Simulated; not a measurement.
**The vacancy V_O in ZnO (P6_3mc) at charge +2**

One charge state (+2) of a vacancy in ZnO (P6_3mc), run in a cell of 128 host atoms with 1 O taken out.

Calculated with an electronic-structure code; plane-wave PAW DFT, PBEsol and HSE06 form with 0.375 exact exchange; relaxation and single points of a defect supercell at fixed charge in a uniform background.

**1. Set-up**

The cell holds 127 atoms: 64 Zn and 63 O. Cell: a = 15.356 Å, b = 15.356 Å, c = 12.302 Å, α = 125.3°, β = 125.3°, γ = 94.3°. It derives from ZnO (space group P6_3mc). Nearest the centre at fractional (0.553, 0.387, 0.500): Zn86 at 1.98 Å, Zn8 at 1.98 Å, Zn116 at 1.98 Å, Zn20 at 1.99 Å, O15 at 3.22 Å, O93 at 3.22 Å, O78 at 3.22 Å, O126 at 3.22 Å. The cell carries charge +2.

Known beforehand: the electronic dielectric constant, (5.34, 5.34, 5.37), and the static one, (10.32, 10.32, 11.31), computed on the host (DFPT, PBEsol).

The cell's shortest repeat is 12.3 Å.

**2. Relaxing the atoms, PBEsol**

Each atom starts 0.05 Å or so off its site in a random direction: a symmetric start keeps its symmetry, and would miss off-centre moves and Jahn–Teller distortions. Forces are taken at one point at (¼, ¼, ¼). The cell holds 2 electrons fewer than the neutral one, with a uniform background that keeps it neutral on the whole.

qp2.relax/input.yaml

```yaml
crystal:
  lattice:
    - [-4.87476053, 2.81444431, 5.22214903]
    - [4.87476053, -2.81444431, 5.22214903]
    - [1.62492018, 2.81444431, -5.22214903]
  atoms:
    - { symbol: Zn, position: [0.416622, 0.083289, 0.0] }
    - { symbol: Zn, position: [0.416622, 0.583289, 0.5] }
    - { symbol: Zn, position: [0.916622, 0.083289, 0.5] }
    - { symbol: Zn, position: [0.916622, 0.583289, 0.0] }
    - { symbol: Zn, position: [0.333289, 0.166622, 0.5] }
    - { symbol: Zn, position: [0.333289, 0.666622, 0.0] }
    - { symbol: Zn, position: [0.833289, 0.166622, 0.0] }
    - { symbol: Zn, position: [0.833289, 0.666622, 0.5] }
    - { symbol: O, position: [0.106866, 0.273533, 0.5] }
    - { symbol: O, position: [0.106866, 0.773533, 0.0] }
    - { symbol: O, position: [0.606866, 0.273533, 0.0] }
    - { symbol: O, position: [0.606866, 0.773533, 0.5] }
    - { symbol: O, position: [0.023533, 0.356866, 0.0] }
    - { symbol: O, position: [0.023533, 0.856866, 0.5] }
    - { symbol: O, position: [0.523533, 0.356866, 0.5] }
    - { symbol: O, position: [0.523533, 0.856866, 0.0] }
  supercell: [2, 2, 2]
  defects: [{ vacancy: 89 }]
total_charge: 2
basis:
  ecutwfc: 420
  xc_grid: 2
hamiltonian:
  xc: pbesol
  pseudopotentials: { kind: paw, paw: { folder: soft_1 }, xc_functional: pbe }
kpoints:
  mp_grid: { grid: [1, 1, 1], shift: [0.25, 0.25, 0.25] }
scf:
  occupations: { method: fixed }
  max_iter: 100
output:
  forces: true
  charged_corrections:
    epsilon: [5.34, 5.34, 5.37]
    static_epsilon: [10.32, 10.32, 11.31]
    defect_position: [0.553433, 0.386766, 0.5]
relax:
  f_tol: 0.02
  max_steps: 60
  random_displacement: { amplitude: 0.05, seed: 13 }
checkpoint:
  write: "../qp2.relax.run"
  compress: false
  write_wavefunctions: true
  write_every: 100000
```

Run with:

```sh
dft run input.yaml --threads 32 --pin off --max-ram 84787MiB --backend cuda --events-out ev --progress --plain --runs-dir out --max-vram 78GiB
```

Numbers of over 12 decimals in the logs are rounded to 6 here.

The log of the run:

```text
[... repeated set-up lines and file paths are left out, and long positions are rounded to six places ...]
Engine: dft, aarch64-unknown-linux-gnu
Pseudopotentials: kind: paw
Pseudopotential: Zn, paw, valence charge 12, recommended cutoff 420 eV (normal), soft_1/Zn.paw
Pseudopotential: O, paw, valence charge 6, recommended cutoff 420 eV (normal), soft_1/O.paw
Functional definition: PBEsol
  exchange = pbesol_x
  correlation = pbesol_c
[...]
Crystal: 127 atoms, lattice volume = 1528.459 Å³
Basis set: ecut = 420 eV, 29931 PW (Γ), exchange–correlation on 216×216×180 points (8 copies of the dense FFT grid, shifted against one another)
Bands: 699, of which v1, the nominal top of the filled ones, is band 572 counted from 1 (571 counted from 0)
Symmetry: 1 space group operations
k-points: 1
Non-local potential: Zn, projectors of the file, l = 0: 2, l = 1: 2, l = 2: 3, l = 3: 1
Non-local potential: O, projectors of the file, l = 0: 2, l = 1: 2, l = 2: 1
PAW form: soft (Blöchl's): semilocal exchange-correlation on the pseudo side does not see the compensation charge
PAW frozen core: Zn, regenerated for the run's functional, and the local potential with it (the file was generated under x = pbe(κ = 0.804, μ = 0.219515), c = pbe(β = 0.066725))
PAW frozen core: O, regenerated for the run's functional, and the local potential with it (the file was generated under x = pbe(κ = 0.804, μ = 0.219515), c = pbe(β = 0.066725))
PAW one-centre angular grid: Zn, 590 points (default); XC on 64 Gauss nodes
PAW one-centre angular grid: O, 110 points (default); XC on 64 Gauss nodes
Initial density: superposition of atomic densities (chi_scale 0.1, normalization cell, long waves kept (reshape's long-wave potential 0.36 eV rms))
Initial wavefunctions: pseudopotential atomic-orbital guess
[...]
Functional: x = pbesol(κ = 0.804, μ = 0.123457), c = pbesol(β = 0.046)
SCF iter   1: F=—  HF=-245382.025480 eV  |Δ(HF+E_count)|=         —  Δρ=1.16e-1  dr2=1.11e2  Hψ=2539
preconditioner: auto → Resta (q_TF=auto, 2.600 Å⁻¹)  ε∞=6.5  [insulator: Δε(μ)=0.362 eV  Ē_g=13.694 eV  n_scr=472 (ndim 8)  ℏωp=32.1 eV  f_vac=0.000  ε∞_Penn≈6.5]
SCF iter   2: F=—  HF=-245351.054845 eV  |Δ(HF+E_count)|=    3.10e1  Δρ=2.26e-2  dr2=7.44e0  Hψ=1281
[...]
SCF iter  11: F=-245347.165716 eV  HF=-245347.165718 eV  |Δ(HF+E_count)|=   8.44e-6  Δρ=2.53e-5  dr2=5.01e-6  Hψ=2528
SCF 1 converged in 11 iterations: F = -245347.165716 eV  dr2 = 5.01e-6
  greatest PAW one-centre occupation: 0.988 electrons in one spin orbital (limit 2), on the Zn atom at site 85 (counted from 0), in its partial waves of l = 2
relax step   1: F+E_penalty+E_count = -245347.16571612 eV  Δ(F+E_penalty+E_count) = +0.000e0 eV  max|allowed force component| = 1.296e0 eV/Å  Δτ_max = 0.0000 Å  (11 SCF iters, dr2 threshold 1.00e-5 eV, accepted)
[... the SCF cycles and remarks between the steps are left out from here to the last step ...]
relax step   2: F+E_penalty+E_count = -245348.60204099 eV  Δ(F+E_penalty+E_count) = -1.436e0 eV  max|allowed force component| = 1.062e0 eV/Å  Δτ_max = 0.1534 Å  (7 SCF iters, dr2 threshold 1.00e-4 eV, accepted)
relax step   3: F+E_penalty+E_count = -245349.88171992 eV  Δ(F+E_penalty+E_count) = -1.280e0 eV  max|allowed force component| = 4.089e-1 eV/Å  Δτ_max = 0.1982 Å  (8 SCF iters, dr2 threshold 7.05e-5 eV, accepted)
relax step   4: F+E_penalty+E_count = -245350.09612934 eV  Δ(F+E_penalty+E_count) = -2.144e-1 eV  max|allowed force component| = 9.795e-2 eV/Å  Δτ_max = 0.2000 Å  (7 SCF iters, dr2 threshold 2.48e-5 eV, accepted)
relax step   5: F+E_penalty+E_count = -245350.11459778 eV  Δ(F+E_penalty+E_count) = -1.847e-2 eV  max|allowed force component| = 1.910e-2 eV/Å  Δτ_max = 0.0507 Å  (8 SCF iters, dr2 threshold 6.00e-7 eV, accepted)
[...]
iter 1 solved again at ethr=2.32e-11 eV; its pass at ethr=3.10e-3 eV (dr2=2.66e-7 eV) is discarded
SCF iter   1: F=—  HF=-245350.114593 eV  |Δ(HF+E_count)|=         —  Δρ=3.32e-6  dr2=2.52e-7  Hψ=2341
[...]
SCF iter   2: F=—  HF=-245350.114598 eV  |Δ(HF+E_count)|=   5.13e-6  Δρ=1.53e-6  dr2=1.10e-7  Hψ=1127
SCF iter   3: F=-245350.114598 eV  HF=-245350.114598 eV  |Δ(HF+E_count)|=   3.86e-8  Δρ=1.12e-6  dr2=6.08e-8  Hψ=1783
SCF 6 converged in 3 iterations: F = -245350.114598 eV  dr2 = 6.08e-8
relax step   6: F+E_penalty+E_count = -245350.11459788 eV  Δ(F+E_penalty+E_count) = -9.791e-8 eV  max|allowed force component| = 1.915e-2 eV/Å  Δτ_max = 0.0000 Å  (3 SCF iters, accepted)
[...]
NSCF: frozen V_eff on 1 k-points
the band table was solved once a step of the walk had ended and its energy, with any forces and stress, was formed, with the checks that follow a solve (2957 applications of the Hamiltonian). They found nothing against the state; [...]
SCF converged after 3 iterations
Free energy (F): -245350.114598 eV
Harris-Foulkes:  -245350.114598 eV  (|F-HF|=3.38e-8)
Internal energy: -245350.114598 eV  (E = F + TS)
E sigma→0 (E₀):  -245350.114598 eV
Fermi energy:    6.838249 eV
--- Per-component energies (eV) ---
  E_band       = 1729.376322
  E_kinetic    = 19935.426786
  E_local      = -143949.749037  (includes V_loc(G=0)·N_el)
  E_nonlocal   = 56169.840807
  E_hartree    = 54132.404425
  E_xc         = -9355.527331
  E_vxc        = -8906.577867  (∫ρ·V_xc dr)
  E_paw        = -129058.523863  (= ΣΔE_a)
  E_vpaw       = -29784.424721  (= ΣTr[D̂ρ^β])
  E_aug_tail   = 0.035129  (compensation charges beyond the density's cutoff)
  E_ewald      = -93277.275427
  E_core_change = 53.253912  (= ΣΔE_core)
  E_smearing   = -0.000000  (= −TS)
  E_closure    = 0.000000  (closes the sum)
  E_deformation_potential = 27.816067  (in the stress; not in F)
  Σ components = -245350.114598   (vs F -245350.114598, Δ=0.00e0)
--- Forces (eV/Å), atoms counted from 1 ---
  atom   1  Zn     0.00178029     0.00367463    -0.00188093
  atom   2  Zn    -0.00315670     0.00209812     0.00029398
  [... 4 atoms left out ...]
  [... 121 more lines of this table ...]
  max |Σ_I F_I| component: 1.40e-5 eV/Å
--- Charged-cell corrections in eV (Makov–Payne, q = +2.000 e, ε = [10.320, 10.320, 11.310]) ---
  F (periodic)     = -245350.114598  (uncorrected; the corrections below are reported, never added to it)
  E_corr1          = +0.676822  (monopole, q²α_M/2ε̄L, of the cell on which ε is isotropic)
  F Makov-Payne    = -245349.437776  (F + E_corr1; no measured alignment; for a localised charge, not one spread in a band: unchecked)
  no potential alignment in this run, which stands beside a crystal: run the host's input off dft write-host-input, and read the two finished runs by dft place-levels (neither reads a slab, a wire or a sheet, whose cell leaves a vacuum)
--- Band table (eV) ---
  k-point 0: bands = ["-11.0817", "-11.0141", "-10.9422", "-10.9197", "-10.8383", "-10.8063", "-10.7461", "-10.7360", "-10.7081", [... rest cut ...]
--- Relaxed structure (6 steps of the walk, 6 accepted, 0 SCFs on fresh bases) ---
  F+E_penalty+E_count = -245350.11459788 eV   max|allowed force component| = 1.915e-2 eV/Å
  atoms:
    - { symbol: Zn, position: [0.206649, 0.039166, -0.002855] }
    - { symbol: Zn, position: [0.206413, 0.291931, 0.250736] }
    [... 4 atoms left out ...]
  [... 121 more lines of this table ...]
```

The job ended after 11 s (1 × NVIDIA GB200 with 32 threads of Arm Neoverse V2, shared host; peak memory 2.3 GiB; 30 s of CPU time).

Relaxation path:

```csv
step,energy less that of the first step (eV),largest force component (eV/Å)
1,0.0000,1.2965
2,-1.4363,1.0620
3,-2.7160,0.4089
4,-2.9304,0.0980
5,-2.9489,0.0191
6,-2.9489,0.0192
```

The atoms that moved most (Å, from the sites as typed, ahead of the random displacement, the mean shift of all atoms taken out):

```csv
atom,dx,dy,dz,length
Zn20,-0.004,0.003,-0.526,0.526
Zn116,0.399,0.221,0.147,0.479
Zn8,0.007,-0.456,0.147,0.479
Zn86,-0.392,0.226,0.145,0.475
Zn23,-0.054,0.032,-0.059,0.086
O27,0.003,-0.002,0.084,0.084
Zn24,0.060,0.025,-0.047,0.080
Zn5,0.008,-0.064,-0.047,0.080
```

The largest force component ends at 0.0192 eV/Å, within the tolerance of 0.02 eV/Å. The energy fell by 2.95 eV, counted from the randomly displaced start.

The atoms nearest to the centre after the run:

```csv
atom,distance (Å)
Zn86,2.452
Zn8,2.454
Zn116,2.460
Zn20,2.512
O15,3.225
O78,3.226
O95,3.226
O93,3.229
O126,3.229
Zn112,3.236
O92,3.236
O73,3.263
O11,3.266
O91,3.266
O12,3.268
O120,3.272
```

**3. Levels and charges at this geometry**

The relaxed structure is kept and the sampling changed to a 2×2×2 shifted mesh. This run also reports how far each state near the gap is spread.

The sampling is now a 2×2×2 shifted mesh.

qp2.semi/input.yaml

```yaml
crystal:
  checkpoint: "../qp2.relax.run"
  host: checkpoint
total_charge: 2
basis:
  ecutwfc: 420
  xc_grid: 2
hamiltonian:
  xc: pbesol
  pseudopotentials: { kind: paw, paw: { folder: soft_1 }, xc_functional: pbe }
kpoints:
  mp_grid: { grid: [2, 2, 2], shift: [0.5, 0.5, 0.5] }
scf:
  occupations: { method: fixed }
  max_iter: 100
output:
  forces: true
  charged_corrections:
    epsilon: [5.34, 5.34, 5.37]
    static_epsilon: [10.32, 10.32, 11.31]
    defect_position: [0.553433, 0.386766, 0.5]
  eigenvalues: true
  eigenstates: { localisation: true }
checkpoint:
  read: "../qp2.relax.run"
  write: "../qp2.semi.run"
  compress: false
  write_wavefunctions: false
  write_every: 100000
```

The log of the run:

```text
[...]
crystal.checkpoint: the structure is that of <dir>, a `relax` run, at its step 6: its result, under pbesol at a charge of 2 e; 127 atoms read, 0 with a starting moment; crystal.structure_sha256 for this input is
[...]
device memory: the entry about to start is reckoned to put 27.1 GiB on a device that reports 182.5 GiB free (of which the cap on the GPU budget leaves the run 78.0 GiB)
GPU FFT provider: cuFFT
GPU libraries: cuBLAS 13.8.1, cuFFT 12.4.0, cuSOLVER 12.3.2
GPU matrix products: emulated (plane waves: as basis.precision tells), large ones in fixed point in workspaces of 1.00 GiB
Crystal: 127 atoms, lattice volume = 1528.459 Å³
Basis set: ecut = 420 eV, 29931 PW (Γ), exchange–correlation on 216×216×180 points (8 copies of the dense FFT grid, shifted against one another)
Bands: 699, of which v1, the nominal top of the filled ones, is band 572 counted from 1 (571 counted from 0)
Symmetry: 1 space group operations
[...]
k-points: 4 of 8 (time reversal used)
[...]
GPU buffer pool allocated for 1049760 grid points (all kernels)
GPU transforms: local potential and band sums: pruned to the plane-wave sphere, on 108×108×81
[...]
SCF iter   7: F=-245349.906529 eV  HF=-245349.906529 eV  |Δ(HF+E_count)|=   1.60e-8  Δρ=2.49e-6  dr2=9.85e-8  Hψ=18084
SCF 1 converged in 7 iterations: F = -245349.906529 eV  dr2 = 9.85e-8
[...]
SCF converged after 7 iterations
Free energy (F): -245349.906529 eV
[...]
Internal energy: -245349.906529 eV  (E = F + TS)
E sigma→0 (E₀):  -245349.906529 eV
Fermi energy:    6.916696 eV
[...]
--- Forces (eV/Å), atoms counted from 1 ---
  atom   1  Zn     0.00636850     0.00228275    -0.00088968
  atom   2  Zn     0.00267064    -0.00013796     0.00313005
  [... 4 atoms left out ...]
  [... 121 more lines of this table ...]
  max |Σ_I F_I| component: 1.78e-4 eV/Å
[...]
F Makov-Payne    = n/a  (the rows are of the electrons' constant alone; dft place-levels tells what screens the charge)
[...]
--- Band table (eV) ---
[...]
```

Run time: 6.7 s. Hardware: 1 × NVIDIA GB200 with 32 threads; peak memory 2.8 GiB.

Under PBEsol at a 2×2×2 shifted mesh the largest force component on this structure is 0.02 eV/Å.

From eigenstates.tsv, first k-point; energies on the run's zero. The participation number counts the atoms that a state is spread over, of 127; bands count from 0.

```csv
spin,band,energy (eV),occupation,participation,largest share on,share
both,566,6.536,2.00,86.4,O43,0.03
both,567,6.593,2.00,71.1,O47,0.03
both,568,6.673,2.00,87.3,O58,0.03
both,569,6.736,2.00,90.6,O47,0.02
both,570,6.745,2.00,67.9,O122,0.03
both,571,6.840,2.00,66.2,O26,0.03
both,572,8.662,0.00,71.5,Zn8,0.04
both,573,8.818,0.00,109.7,Zn86,0.02
both,574,9.499,0.00,47.6,Zn86,0.06
both,575,9.746,0.00,99.7,Zn116,0.03
both,576,9.916,0.00,98.0,O58,0.02
```

Under PBEsol at the first k-point of a 2×2×2 shifted mesh, the highest filled state is spread over 66 of 127 atoms, and the lowest empty one, 1.82 eV above it, is spread over 71 of 127 atoms.

**4. Relaxing the atoms, HSE06 form with 0.375 exact exchange**

A change of functional changes the forces, most of all where a carrier localises, so the structure is relaxed again under HSE06 form with 0.375 exact exchange.

The sampling is now the zone centre alone.

qp2.hrelax/input.yaml

```yaml
crystal:
  checkpoint: "../qp2.relax.run"
  host: checkpoint
total_charge: 2
basis:
  ecutwfc: 420
  xc_grid: 2
hamiltonian:
  xc: { preset: hse06, exx: 0.375 }
  pseudopotentials: { kind: paw, paw: { folder: soft_1 } }
kpoints:
  mp_grid: { grid: [1, 1, 1] }
scf:
  occupations: { method: fixed }
  max_iter: 100
output:
  forces: true
  charged_corrections:
    epsilon: [5.34, 5.34, 5.37]
    static_epsilon: [10.32, 10.32, 11.31]
    defect_position: [0.553433, 0.386766, 0.5]
relax:
  f_tol: 0.02
  max_steps: 40
  escape_saddle: false
checkpoint:
  read: "../qp2.relax.run"
  write: "../qp2.hrelax.run"
  compress: false
  write_wavefunctions: true
  write_every: 100000
```

The log of the run:

```text
[...]
Warning: checkpoint.read: hamiltonian.xc differs: saved pbesol, current {"exchange":"pbe","correlation":"pbe","exx":{"coeff":0.375,"omega":0.207870}}; the SCF iterates under this deck's functional from the saved state
[...]
davidson cushion auto → on  (no smearing: the cushion is to keep the highest requested band from converging to the state above it; pin scf.eigensolver.cushion to override)
[...]
Crystal: 127 atoms, lattice volume = 1528.459 Å³
Basis set: ecut = 420 eV, 29931 PW (Γ), exchange–correlation on 216×216×180 points (8 copies of the dense FFT grid, shifted against one another)
Bands: 699, of which v1, the nominal top of the filled ones, is band 572 counted from 1 (571 counted from 0)
Symmetry: 1 space group operations
[...]
k-points: 1
[...]
SCF iter   2: F=—  HF=-248204.817169 eV  |Δ(HF+E_count)|=   7.67e-1  Δρ=9.85e-3  dr2=1.06e0  Hψ=2198
[...]
Free energy (F): -248197.587189 eV
[...]
Internal energy: -248197.587189 eV  (E = F + TS)
E sigma→0 (E₀):  -248197.587189 eV
Fermi energy:    5.174476 eV
[...]
--- Forces (eV/Å), atoms counted from 1 ---
  atom   1  Zn    -0.00040442    -0.00027435    -0.00142616
  atom   2  Zn     0.00117729    -0.00004803    -0.00257111
  [... 4 atoms left out ...]
  [... 121 more lines of this table ...]
  max |Σ_I F_I| component: 7.64e-6 eV/Å
[...]
--- Band table (eV) ---
[...]
guard bands above this table: 64 of the run's 699 bands. The solve was not asked for them (output.publish_guard_bands: true or output.eigenvalues: true publishes all)
--- Relaxed structure (5 steps of the walk, 5 accepted, 0 SCFs on fresh bases) ---
  F+E_penalty+E_count = -248197.58718945 eV   max|allowed force component| = 1.521e-2 eV/Å
  atoms:
    - { symbol: Zn, position: [0.206875, 0.039810, -0.002171] }
    - { symbol: Zn, position: [0.206575, 0.291985, 0.250841] }
    [... 4 atoms left out ...]
  [... 121 more lines of this table ...]
```

Wall time 65 s (1 × NVIDIA GB200 with 32 threads); peak memory 3.2 GiB; 4.2 min of CPU time.

Relaxation path:

```csv
step,energy less that of the first step (eV),largest force component (eV/Å)
1,0.0000,0.1645
2,-0.0118,0.0875
3,-0.0142,0.0528
4,-0.0178,0.0152
5,-0.0178,0.0152
```

The atoms that moved most (Å):

```csv
atom,dx,dy,dz,length
Zn20,0.003,-0.002,-0.058,0.058
O27,-0.001,0.001,0.019,0.019
Zn23,-0.011,0.006,-0.010,0.016
O120,-0.007,0.010,0.006,0.014
Zn5,-0.002,-0.010,-0.009,0.013
Zn24,0.007,0.007,-0.009,0.013
O12,-0.012,0.001,0.006,0.013
Zn112,0.003,-0.001,0.013,0.013
```

The largest force component ends at 0.0152 eV/Å, within the tolerance of 0.02 eV/Å. The energy fell by 0.02 eV.

The atoms nearest to the centre after the run:

```csv
atom,distance (Å)
Zn8,2.455
Zn86,2.461
Zn116,2.461
Zn20,2.570
O95,3.223
O78,3.224
O126,3.228
O15,3.233
O93,3.236
O92,3.241
Zn112,3.248
O73,3.261
O12,3.261
O11,3.263
O91,3.264
O120,3.264
```

(Continued in part 2 of 2.)

[Logs are printed without paths, hosts, clocks, repeated set-up lines and the standing remarks that a program may print on its own settings, such as how far it seeks lower states.]

[Hosts, paths, dates, database ids (printed as entryN), source tags and the programs' standing remarks are cut or masked in the printed files.]

[A defect's name tells the site on which it was built; relaxed atoms can leave that site.]

[For some hosts the program warned that the k-mesh of the response run may be too coarse for force constants and the static dielectric constant; such warnings are not shown here.]
